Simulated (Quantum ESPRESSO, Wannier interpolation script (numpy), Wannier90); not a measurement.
# Strain and the Hall conductivities of Mo, part 2 of 2

Aim: follow the Hall conductivities of Mo as the cell is strained.

Quantum ESPRESSO and Wannier90; PBE, plane waves, spinors with spin–orbit coupling; Wannier interpolation.

So far. Step 6 (Sums over the zone): On the meshes from coarse to fine the spin Hall component z:xy at 300 K reads -260, -262 and -263 (hbar/e) S/cm. The last step changes it by under 1 %, so at the Fermi energy the sum has settled for this model. Step 7 (Self-consistent run, Quantum ESPRESSO): The run, held to time reversal, converged; its Fermi energy lies at 23.19 eV on this program's zero.

## 9. Sums over the zone

Level of this step: Wannier interpolation of PBE plane-wave DFT on spinors with spin-orbit coupling, PseudoDojo norm-conserving fully relativistic potentials; rigid bands, intrinsic parts (Wannier interpolation script (numpy)).

The same sums are made on Wannier90's model.

File berry.in:

```
seed = w
model = wannier90
reduce_mesh = true
fermi_energy = 23.18904
temperature = 300
threads = 4
electrons = 6
meshes = 48 48 48  96 96 96  144 144 144
outer_window = 15.42 65.17
frozen_window = 15.42 26.19
l_leaves_out = 2  # p shells of the metals
broadening = 0.05
```

Launch:

```sh
$ python berry.py berry.in
```

The log of the run:

```text
Wannier interpolation of Berry-phase quantities

 bands 38, functions 18, k-points 216 (6 6 6), neighbours 12
 states in the outer window: 30 to 36; frozen: 4 to 12
 subspace: Omega_I = 16.3317 A^2 [...]; least singular value of the projections 4.32e-02; [...]; share on the trial orbitals 0.9794
 total spread 27.5988 A^2
   n      centre (A)                     spread (A^2)
   1    0.0000    0.0000    0.0000     2.2075
   2    0.0000    0.0000    0.0000     2.2075
   3    0.0000    0.0000    0.0000     2.2842
   4    0.0000    0.0000    0.0000     2.2842
   5    0.0000    0.0000    0.0000     2.2842
   6    0.0000    0.0000    0.0000     2.2842
[...]
sums are averaged over 96 operations of the point group (48 with time reversal)
 Fermi level of the model for 6 electrons at 300 K: 23.0959 eV (-93 meV from the typed one)
 model ready after 5 s

 anomalous Hall conductivity at the Fermi level (S/cm)
   mesh            T = 0: yz          zx          xy    |  T: yz          zx          xy       seconds   points summed
   48   48   48          0.0         0.0         0.0  |         0.0         0.0         0.0      17.6    110592
   96   96   96          0.0         0.0         0.0  |         0.0         0.0         0.0       5.0     31320
  144  144  144          0.0         0.0         0.0  |         0.0         0.0         0.0      13.6     89208
 mesh 48 48 48: spin Hall z:xy x:yz y:zx    -260.1    -260.1    -260.1; orbital    4828.8    4828.8    4828.8; Nernst   0.000   0.000   0.000
 mesh 96 96 96: spin Hall z:xy x:yz y:zx    -257.1    -257.1    -257.1; orbital    4830.8    4830.8    4830.8; Nernst   0.000   0.000   0.000
 mesh 144 144 144: spin Hall z:xy x:yz y:zx    -258.0    -258.0    -258.0; orbital    4829.5    4829.5    4829.5; Nernst   0.000   0.000   0.000
 largest part removed by the averaging on the shifted mesh 48 48 48 (noise of model and mesh): ahc 0, shc 9, ohc 8

 at the Fermi level, T = 300 K: states below 6.000, density of states 0.559 /eV a cell
[...]
plasma energies xx yy zz (eV):    9.107    9.107    9.107
[...]
spin Hall conductivity ((hbar/e) S/cm); rows current, columns field
   x         0.0        0.0        0.0
             0.0        0.0     -258.0
             0.0      258.0        0.0
   y         0.0        0.0      258.0
             0.0        0.0        0.0
          -258.0        0.0        0.0
   z         0.0     -258.0        0.0
           258.0        0.0        0.0
             0.0        0.0        0.0
 orbital (atom-centred) Hall conductivity ((hbar/e) S/cm); rows current, columns field
   x         0.0        0.0        0.0
             0.0        0.0     4829.5
             0.0    -4829.5        0.0
   y         0.0        0.0    -4829.5
             0.0        0.0        0.0
          4829.5        0.0        0.0
   z         0.0     4829.5        0.0
         -4829.5        0.0        0.0
             0.0        0.0        0.0
[...]
done after 41 s
```

The job ended after 41 s (4 threads of Intel Xeon Platinum 8375C at 2.90GHz (Ice Lake), shared host; peak memory 0.34 GiB).

Counting electrons on the dense mesh moves the Fermi energy by -93 meV from the typed one; the mesh and smearing of the self-consistent run and the miss of the model all enter. All sums of the script use the moved value.

The model follows the run's bands within 1.5 eV of the Fermi energy to 14 meV r.m.s. and 48 meV at worst, inside the 50 and 400 meV that were set as limits.

On the meshes from coarse to fine the spin Hall component z:xy at 300 K reads -260, -257 and -258 (hbar/e) S/cm. The last step changes it by under 1 %, so at the Fermi energy the sum has settled for this model.

## 10. The other members

The remaining members follow the same steps, on meshes that follow the cell. Their meshes and the values on the three meshes of the zone sum are listed; a run whose values don't stand shows the reason.

| run | SCF mesh | Wannier mesh | finest sum | spin Hall value on the three meshes |
| --- | --- | --- | --- | --- |
| volume strain -0.030 | 9×9×9 | 6×6×6 | 144×144×144 | -258, -258, -260 |
| volume strain +0.030 | 9×9×9 | 6×6×6 | 138×138×138 | -265, -267, -267 |
| volume strain +0.060 | 9×9×9 | 6×6×6 | 138×138×138 | -270, -271, -272 |

## 11. The runs together

| run | spin Hall conductivity ((hbar/e) S/cm) | miss along the path near the Fermi energy, r.m.s. (eV) |
| --- | --- | --- |
| unstrained | -263 | 0.0094 |
| volume strain -0.060 | -258 | 0.014 |
| volume strain -0.030 | -260 | 0.0104 |
| volume strain +0.030 | -267 | 0.0087 |
| volume strain +0.060 | -272 | 0.0091 |

The runs together, line z:xy. The spin Hall conductivity, z:xy by shift of the Fermi energy, zero at the neutral filling; values in (hbar/e) S/cm:

```
shift of the Fermi energy (eV)  unstrained  volume strain -0.060  volume strain -0.030  volume strain +0.030  volume strain +0.060
                         -1.50        -287                  -328                  -364                  -195                  -152
                         -1.40        -357                  -336                  -329                  -344                  -248
                         -1.25        -354                  -407                  -387                  -339                  -350
                         -1.15        -407                  -399                  -414                  -384                  -356
                         -1.00        -404                  -369                  -386                  -421                  -427
                         -0.90        -382                  -353                  -367                  -399                  -416
                         -0.80        -364                  -339                  -351                  -377                  -393
                         -0.65        -343                  -320                  -332                  -353                  -365
                         -0.55        -327                  -302                  -315                  -339                  -350
                         -0.40        -299                  -283                  -290                  -309                  -321
                         -0.30        -286                  -275                  -280                  -294                  -302
                         -0.20        -277                  -268                  -272                  -283                  -290
                         -0.05        -266                  -260                  -262                  -271                  -276
                          0.00        -263                  -258                  -260                  -267                  -272
                          0.05        -260                  -256                  -257                  -264                  -268
                          0.20        -249                  -248                  -248                  -252                  -255
                          0.30        -239                  -240                  -238                  -240                  -242
                          0.40        -230                  -233                  -230                  -230                  -231
                          0.55        -220                  -225                  -221                  -219                  -218
                          0.65        -214                  -220                  -216                  -212                  -211
                          0.80        -206                  -214                  -209                  -203                  -200
                          0.90        -200                  -210                  -203                  -194                  -191
                          1.00        -190                  -206                  -193                  -181                  -176
                          1.15        -183                  -189                  -182                  -177                  -169
                          1.25        -157                  -192                  -177                  -122                 -70.7
                          1.40        93.2                 -67.6                  14.8                   167                   201
                          1.50         176                   128                   166                   175                   167
```

The three components z:xy, x:yz and y:zx, in (ħ/e) S/cm:

```csv
run,z:xy,x:yz,y:zx
unstrained,-263,-263,-263
volume strain -0.060,-258,-258,-258
volume strain -0.030,-260,-260,-260
volume strain +0.030,-267,-267,-267
volume strain +0.060,-272,-272,-272
```

## 12. A law for the trend

If no state crosses the Fermi energy abruptly, the value should move smoothly with the strain ε, and a parabola σ = c0 + c1 ε + c2 ε² should hold the slope and its change. Runs flagged as in doubt, or whose last mesh step exceeds 10 %, are not used. The run “unstrained” is left out of the fit.

```csv
ε,computed ((hbar/e) S/cm),fit,residual
-0.060,-258,-258,0
-0.030,-260,-260,0
0.030,-267,-267,0
0.060,-272,-272,0
```

Least squares gives c0 = -263, c1 = -116.7 and c2 = -555.6 (hbar/e) S/cm, with an r.m.s. residual of 0.0016. At ε = 0.000 the fit gives (-263) + (-116.7) × (0.000) + (-555.6) × (0.000)² = -263, and the run left out has -263.

## 13. What came out

| Item | Value |
| --- | --- |
| spin Hall conductivity z:xy, unstrained | -263 (hbar/e) S/cm |
| spin Hall conductivity z:xy, volume strain -0.060 | -258 (hbar/e) S/cm |
| spin Hall conductivity z:xy, volume strain -0.030 | -260 (hbar/e) S/cm |
| spin Hall conductivity z:xy, volume strain +0.030 | -267 (hbar/e) S/cm |
| spin Hall conductivity z:xy, volume strain +0.060 | -272 (hbar/e) S/cm |

What this shows: The three components, equal by symmetry, span -272 to -258 (ħ/e) S/cm over the 5 runs whose values stand. The fit misses the run left out by 0 (hbar/e) S/cm, against a spread of 14 over the series. All runs share the errors of the recipe, which such a test can't show. Only the intrinsic part is computed; wherever there are carriers, scattering adds side-jump and skew parts of either sign.

[Logs and program files are shortened in this print: banners, set-up blocks, solver, clock and traceback lines can be left out without a mark of their own.]

[Logs are printed without paths, hosts, clocks, repeated set-up lines and the standing remarks that a program may print on its own settings, such as how far it seeks lower states.]

[Hosts, paths, dates, database ids (printed as entryN), source tags and the programs' standing remarks are cut or masked in the printed files.]

[Where a cell is said to come from a database of computed structures, the database is the Materials Project.]

[Lattice constants of own cells that a recipe calls measured were typed without a cited source.]

[This study's Quantum ESPRESSO runs used version 7.5.]
